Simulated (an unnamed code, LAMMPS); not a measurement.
# Site preference of Ge in place of Si in glassy 65SiO2-8Al2O3-28SrO (mol %) (115 atoms): runs compared

Aim: make Ge in place of Si at several sites of glassy 65SiO2-8Al2O3-28SrO (mol %) (115 atoms), relax each, and compare their energies.

Computed with the unnamed code: Kohn-Sham DFT, PBE, PAW (set soft_1), plane waves.

### Step 1. The cell as built

The cell holds 115 atoms: 26 Si, 6 Al, 11 Sr and 72 O. Its edges and angles: a = 11.727 Å, b = 11.727 Å, c = 11.727 Å, α = 90.0°, β = 90.0°, γ = 90.0°. 115 atoms (26 Si, 6 Al, 11 Sr, 72 O) placed at random at 2.97 g/cm³, melted at 4000 K for 10 ps at fixed volume with the Morse and Coulomb pair potential with partial charges (Pedone, Malavasi, Menziani, Cormack and Segre, J. Phys. Chem. B 110, 11780 (2006)). Quenched from 4000 K to 300 K at 20 K/ps and fixed volume, held 10 ps at zero pressure.

What the set-up can't give: The quench rate of 20 K/ps is many orders above laboratory rates, so the cell is likely richer in defects and strain than a real sample. The starting topology of bonds comes from the classical model, and needn't be the one that DFT or experiment would give. Sampling is at Γ alone, for a cell whose shortest periodic width is 12 Å.

### Step 2. The reference run

The reference is a single point at the end of the relaxation.

Every defect cell starts from the geometry of this run and is relaxed in the fixed cell.

Its input, with most atom lines left out:

```yaml
crystal:
  lattice:
    - [11.72738, 0.0, 0.0]
    - [0.0, 11.72738, 0.0]
    - [0.0, 0.0, 11.72738]
  atoms:
    - { symbol: Si, position: [0.30773, 0.20139, 0.30821] }
    - { symbol: Si, position: [0.90407, 0.84738, 0.91381] }
    - { symbol: Si, position: [0.14613, 0.07381, 0.45379] }
    - { symbol: Si, position: [0.9192, 0.43775, 0.84393] }
    - { symbol: Si, position: [0.19522, 0.19253, 0.91318] }
    - { symbol: Si, position: [0.30653, 0.39167, 0.64874] }
    - { symbol: Si, position: [0.56441, 0.27816, 0.36306] }
    [... atom lines 8 to 115 left out ...]
kpoints:
  mp_grid: { grid: [1, 1, 1] }
hamiltonian:
  xc: pbe
  pseudopotentials: { kind: paw, paw: { folder: soft_1 } }
scf:
  occupations: { method: fixed }
output:
  forces: true
  stress: true
  populations: true
  dos:
    method: { smearing: { sigma: 0.1 } }
    de: 0.1
    projected: { site_lists: { Al: [Al], O: [O], Si: [Si], Sr: [Sr] } }
  eigenvalues: true
  write_density: true
  write_potential: true
  volumetric_format: npy
```

- free energy per atom: -867.3628 eV/atom
- r.m.s. force component: 0.00433 eV/Å
- pressure: 1.18 GPa

Filled and empty levels are parted by 3.99 eV (at Γ alone); a semilocal functional tends to put such gaps too low. In a disordered cell it changes from sample to sample, and tail or defect levels can set it.

### Step 3. The runs

Each row is one run, on 4 threads of Arm Neoverse V1, shared host. The free energy is the program's total, comparable only between runs with the same functional, potentials and atoms.

```
                                 run  atoms    outcome  ionic steps, all passes  free energy (eV)     time  host memory (GiB)
           Single point at the start    115  converged                        -        -99736.037     24 s                2.0
                          Relaxation    115  converged                       18        -99746.722  4.6 min                2.0
Single point at the relaxed geometry    115  converged                        -        -99746.722     41 s                2.2
        Ge on a site of Si, site Si3    115  converged                       10       -103402.156  8.4 min                3.8
        Ge on a site of Si, site Si9    115  converged                        9       -103402.254  8.2 min                3.8
       Ge on a site of Si, site Si22    115  converged                       10       -103402.130  8.8 min                3.8
        Ge on a site of Si, site Si6    115  converged                        9       -103402.180  7.9 min                3.8
       Ge on a site of Si, site Si19    115  converged                       10       -103402.462  9.3 min                3.9
```

In some runs the program notes that starting moments were not kept.

The surroundings of site Si19, the cheapest one, after relaxation, nearest first, numbered as they follow in the input and with coordinates relative to it.

| atom | x | y | z | distance (Å) | bonds |
| --- | --- | --- | --- | --- | --- |
| Ge19 | -0.05 | -0.01 | -0.05 | 0.07 | 4 |
| O87 | 0.96 | 0.31 | -1.43 | 1.75 | 3 |
| O102 | -1.51 | 0.85 | 0.31 | 1.76 | 3 |
| O91 | 1.15 | 0.34 | 1.31 | 1.77 | 3 |
| O103 | -0.30 | -1.76 | 0.34 | 1.81 | 2 |
| Si10 | 1.62 | 1.84 | 1.71 | 2.99 | 4 |
| Si7 | -0.06 | -3.19 | -0.36 | 3.21 | 4 |
| O47 | 0.40 | 2.85 | 1.41 | 3.21 | 3 |
| Sr43 | 3.22 | -0.02 | -0.54 | 3.27 | 8 |
| O56 | 0.69 | -2.93 | -1.76 | 3.48 | 2 |

The column of bonds counts only the pairs O-Si within 2.08 Å, O-Sr within 3.18 Å, O-Al within 2.23 Å, O-Ge within 2.23 Å; other neighbours, such as metal atoms beside each other in a compound, aren't counted, and periodic images can show an atom twice.

### Step 4. The sites compared

All these cells hold the same atoms, so their energies can be compared with no chemical potential.

```
site  neighbours  mean distance (Å)  atoms within 6 Å  energy over the best site (eV)  before relaxation (eV)  gain on relaxing (eV)
Si19          O4               1.65                67                            0.00                    0.00                   1.10
 Si9          O4               1.64                68                            0.21                    0.23                   1.12
 Si6          O4               1.63                58                            0.28                    0.33                   1.15
 Si3          O4               1.63                64                            0.31                    0.37                   1.17
Si22          O4               1.63                60                            0.33                    0.38                   1.15
```

Neighbours are those of the relaxed host within 2.08 Å (O-Si); other pairs aren't counted.

### Step 5. Outcome

The cheapest site is Si19 (4 neighbours, O4); the dearest, Si22 (4 neighbours, O4), costs 0.33 eV more. Over 5 sites the energy falls with the mean distance to neighbours (correlation -0.99). Relaxation gains 1.1 to 1.2 eV and leaves the best site the same.

Caveats: Defects are neutral and interact with their images. The reference ran with fixed occupations, but 5 of the 5 defect cells with fermi-dirac smearing of 0.025 eV, spin polarised. In a disordered cell the relaxation can also rearrange atoms far from the site. In the spin-polarised runs the search for a state of lower energy was switched off. Only 5 of the 26 Si sites were tried; unless symmetry makes the others alike to these, a cheaper one may exist.

The DFT runs together took 48 min of wall time.

[Logs are printed without paths, hosts, clocks, repeated set-up lines and the standing remarks that a program may print on its own settings, such as how far it seeks lower states.]

[Hosts, paths, dates, database ids (printed as entryN), source tags and the programs' standing remarks are cut or masked in the printed files.]
